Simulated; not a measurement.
# The substitutional impurity Tl_Al in AlN (F-43m) at charge −2, part 2 of 2

Aim: the structure, spin and electronic states of Tl_Al in AlN (F-43m) with charge −2. The model is a cell of 54 host atoms with 1 Al taken out and 1 Tl put in.

Plane-wave PAW DFT, r2SCAN; relaxation and single points of a defect supercell at fixed charge in a uniform background.

So far: The starting structure; Geometry, r2SCAN.

## 3. Single point

Level of this step: plane-wave PAW DFT, r2SCAN; single point of a charged defect supercell on the structure relaxed with r2SCAN; PAW set soft_1.

Defect states can disperse in a cell of this size, so the energy is taken again at a 2×2×2 shifted mesh, on the relaxed structure. This run also reports how far each state near the gap is spread.

The sampling is now a 2×2×2 shifted mesh.

The input, qm2.point/input.yaml:

```yaml
crystal:
  checkpoint: "../qm2.relax.run"
  host: checkpoint
total_charge: -2
basis:
  ecutwfc: 500
  xc_grid: 2
hamiltonian:
  xc: r2scan
  pseudopotentials: { kind: paw, paw: { folder: soft_1 } }
kpoints:
  mp_grid: { grid: [2, 2, 2], shift: [0.5, 0.5, 0.5] }
scf:
  occupations: { method: fermi_dirac, width: 0.01 }
  max_iter: 80
output:
  forces: true
  eigenvalues: true
  charged_corrections:
    epsilon: 4.64
    static_epsilon: 8.51
    defect_position: [0.333333, 0.666667, 0.666667]
  eigenstates: { localisation: true }
  populations: true
checkpoint:
  read: "../qm2.relax.run"
  write: "../qm2.point.run"
  compress: false
  write_wavefunctions: false
  write_every: 100000
```

The run is started by

```console
> dft run input.yaml --threads 4 --pin off --max-ram 7536MiB --backend cpu --events-out ev --progress --plain --runs-dir out
```

Numbers of over 12 decimals in the logs are rounded to 6 here.

What it wrote:

```text
[...]
crystal.checkpoint: the structure is that of <dir>, a `relax` run, at its step 7: its result, under r2scan at a charge of -2 e; 54 atoms read, 0 with a starting moment; crystal.structure_sha256 for this input is
[...]
Crystal: 54 atoms, lattice volume = 563.102 Å³
Basis set: ecut = 500 eV, 14331 PW (Γ), exchange–correlation on 144×144×144 points (8 copies of the dense FFT grid, shifted against one another)
Bands: 168, of which v1, the nominal top of the filled ones, is band 114 counted from 1 (113 counted from 0)
Symmetry: 1 space group operations
[...]
k-points: 4 of 8 (time reversal used)
[...]
SCF iter   9: F=-35958.585281 eV  HF=-35958.585281 eV  |F-HF|=1.68e-8  |Δ(HF+E_count)|=   7.07e-8  Δρ=2.28e-6  dr2=4.28e-8  dr2_τ=4.22e-9  ethr=4.39e-11  ⟨swp⟩=15.5  Hψ=3973  notcnv=0
SCF 1 converged in 9 iterations: F = -35958.585281 eV  dr2 = 4.28e-8
[...]
SCF converged after 9 iterations
Free energy (F): -35958.585281 eV
[...]
Internal energy: -35958.585245 eV  (E = F + TS)
E sigma→0 (E₀):  -35958.585263 eV
Entropy (-TS):   -0.000035 eV (-0.001 meV/atom)
Fermi energy:    11.412555 eV
[...]
--- Forces (eV/Å), atoms counted from 1 ---
  atom   1  Al     0.12987527     0.03731535     0.03575694
  atom   2  N     -0.03101967     0.00025586     0.00031011
  [... 14 atoms left out ...]
  atom  17  Al    -0.22849785    -0.16799009    -0.16823212
  atom  18  N     -0.21889997     0.31786219     0.32440480
  [... 10 atoms left out ...]
  atom  29  Al    -0.17244948    -0.22936907    -0.16980105
  atom  30  N      0.32405617    -0.22256718     0.32134393
  [... 2 atoms left out ...]
  atom  33  Al    -0.16770212    -0.16808232    -0.22576056
  atom  34  N      0.32447825     0.31979486    -0.22138721
  atom  35  Tl     0.01647030     0.02025421     0.02142706
  atom  36  N     -0.48164182    -0.48522757    -0.48278614
  [... 10 atoms left out ...]
  atom  47  Al    -0.19082961     0.23242773     0.26362506
  [... 3 atoms left out ...]
  atom  51  Al    -0.18736490     0.26359919     0.23216712
  [... 3 atoms left out ...]
  max |Σ_I F_I| component: 3.92e-3 eV/Å
--- Charged-cell corrections in eV (Makov–Payne, q = -2.000 e, ε = 4.640 of the electrons, 8.510 with the ions) ---
[...]
E_corr1          = +2.170906  (monopole, q²α_M/2εL)
  F Makov-Payne    = n/a  (the rows are of the electrons' constant alone; dft place-levels tells what screens the charge)
[...]
--- Band table (eV) ---
[...]
[... further k-points left out ...]
--- Löwdin populations: 54 sites ---
  site symbol       q [e]
     0     Al      1.9203
     1      N      6.0604
  [... 14 atoms left out ...]
    16     Al      1.9169
    17      N      6.0663
  [... 10 atoms left out ...]
    28     Al      1.9171
    29      N      6.0681
  [... 2 atoms left out ...]
    32     Al      1.9169
    33      N      6.0662
    34     Tl     12.5675
    35      N      6.0595
  [... 10 atoms left out ...]
    46     Al      1.9148
  [... 3 atoms left out ...]
    50     Al      1.9146
  [... 3 atoms left out ...]
  spilling = 0.008398 (of n_electrons = 228.000000)
```

Elapsed: 53 s, on 4 threads of Intel Xeon Platinum 8259CL at 2.50GHz (Skylake/Cascade Lake), shared host; peak memory 2.7 GiB; 3.2 min of CPU time.

In the SCF lines HF is the Harris–Foulkes energy and dr2 the Hartree energy of the density residual, in eV; the loop may stop once dr2 is under the threshold and the program's other checks hold. Hψ counts applications of the Hamiltonian.

Under r2SCAN at a 2×2×2 shifted mesh the largest force component on this structure is 0.49 eV/Å, so it isn't at rest in these settings.

From eigenstates.tsv, first k-point; energies on the run's zero. The participation number counts the atoms that a state is spread over, of 54; bands count from 0.

```csv
spin,band,energy (eV),occupation,participation,largest share on,share
both,108,6.852,2.00,28.3,N54,0.08
both,109,6.854,2.00,28.1,N24,0.09
both,110,7.298,2.00,6.5,N36,0.35
both,111,7.739,2.00,7.1,N18,0.24
both,112,7.746,2.00,7.0,N30,0.31
both,113,11.050,2.00,9.1,Tl35,0.21
both,114,12.088,0.00,49.6,Tl35,0.03
both,115,12.235,0.00,48.8,Al43,0.03
both,116,12.237,0.00,48.8,Al15,0.03
both,117,12.508,0.00,41.6,Tl35,0.08
both,118,12.902,0.00,47.1,N36,0.03
```

Under r2SCAN at the first k-point of a 2×2×2 shifted mesh, the highest filled state is spread over 9 of 54 atoms, and the lowest empty one, 1.04 eV above it, is spread over 50 of 54 atoms.

Valence electrons by atom (Löwdin), nearest atoms first, with the excess over far atoms of the same element, which can also hold differences between inequivalent host sites (the log counts sites from 0):

```csv
atom,distance from the centre (Å),electrons,excess
Tl35,0.01,12.567,-
N34,2.27,6.066,0.002
N18,2.27,6.066,0.002
N30,2.28,6.068,0.004
N36,2.30,6.059,-0.005
Al33,3.11,1.917,0.001
Al29,3.11,1.917,0.001
Al17,3.11,1.917,0.001
```

From the caveats of place-levels on the r2SCAN run of this state at a 2×2×2 shifted mesh, each cut to its opening words:

- charge −2: it parts from the run at its places by a charge that spreads by about 1.5 Å along one vector (1.3 Å or more is wide), by its potential at epsilon 4.64, taken [...]
- charge −2: a band-filling correction moves a carrier to the host's band edge, which changes its energy by -1.379 eV
- charge −2: its alignment with the host at atomic sites is doubtful: the mean over the far sites moves by +0.3515 eV from their farther parts to their nearer, more than [...]
- charge −2: the host's ions (past the first shell or, of a walk that freed a part, those that it held) aren't shown at rest: they stand up to 0.029 Å off their sites, 0.37 [...]

## 4. What came out

| Quantity | Value |
| --- | --- |
| charge | −2 |
| total moment | none, the run has no spin polarisation |
| energy gained in the first finished relaxation of this state as set up | 6.46 eV, from the randomly displaced start |
| largest displacement from the ideal sites | 0.41 Å |
| neighbours of Tl35 | N 2.28, N 2.28, N 2.28, N 2.29, Al 3.10, Al 3.10, Al 3.11, Al 3.11, Al 3.11, Al 3.11, Al 3.11, Al 3.11, Al 3.11, Al 3.11 Å |
| move of Tl35 off its site | 0.01 Å |
| highest filled state at the first k-point | spread over 9 of 54 atoms |
| lowest empty state at the first k-point | 1.04 eV above it, spread over 50 of 54 atoms |

In words: At charge −2 the cell relaxes by 6.46 eV from its start (a figure that depends in part on that start) in its first finished relaxation; after the last one (r2SCAN) atoms stand up to 0.41 Å from the ideal sites; at the first k-point the highest filled state is spread over 9 of 54 atoms and the lowest empty one lies 1.04 eV above it. place-levels (r2SCAN) holds charge −2 at 0 μB (lowest) and 2 μB (0.18 eV over the lowest), and puts (−1/−2) at 4.27 eV (with band filling) above the valence top, with a gap of 3.92 eV. The energy fell by 6.462 eV from the randomly displaced start; against the sites as typed, N36 ends farthest off, by 0.41 Å, once the mean shift is taken out. Against a neutral run at the same places, place-levels reads the difference in charge as wide (1.49 Å where it is widest against the cell, wide from 1.31 Å); the carrier so read can be that of either run. Under r2SCAN at a 2×2×2 shifted mesh, the place-levels run that reads this state adds a band-filling term of -1.38 eV, which it does where it finds carriers beyond a band edge of the host. What this leaves open: r2SCAN makes the gap too small and tends to spread out bound carriers; spin–orbit coupling, which can matter with heavy atoms, is left out; force components of up to 0.49 eV/Å remain in a run at the final settings.

[Logs are printed without paths, hosts, clocks, repeated set-up lines and the standing remarks that a program may print on its own settings, such as how far it seeks lower states.]

[Hosts, paths, dates, database ids (printed as entryN), source tags and the programs' standing remarks are cut or masked in the printed files.]

[A defect's name tells the site on which it was built; relaxed atoms can leave that site.]

[For some hosts the program warned that the k-mesh of the response run may be too coarse for force constants and the static dielectric constant; such warnings are not shown here.]
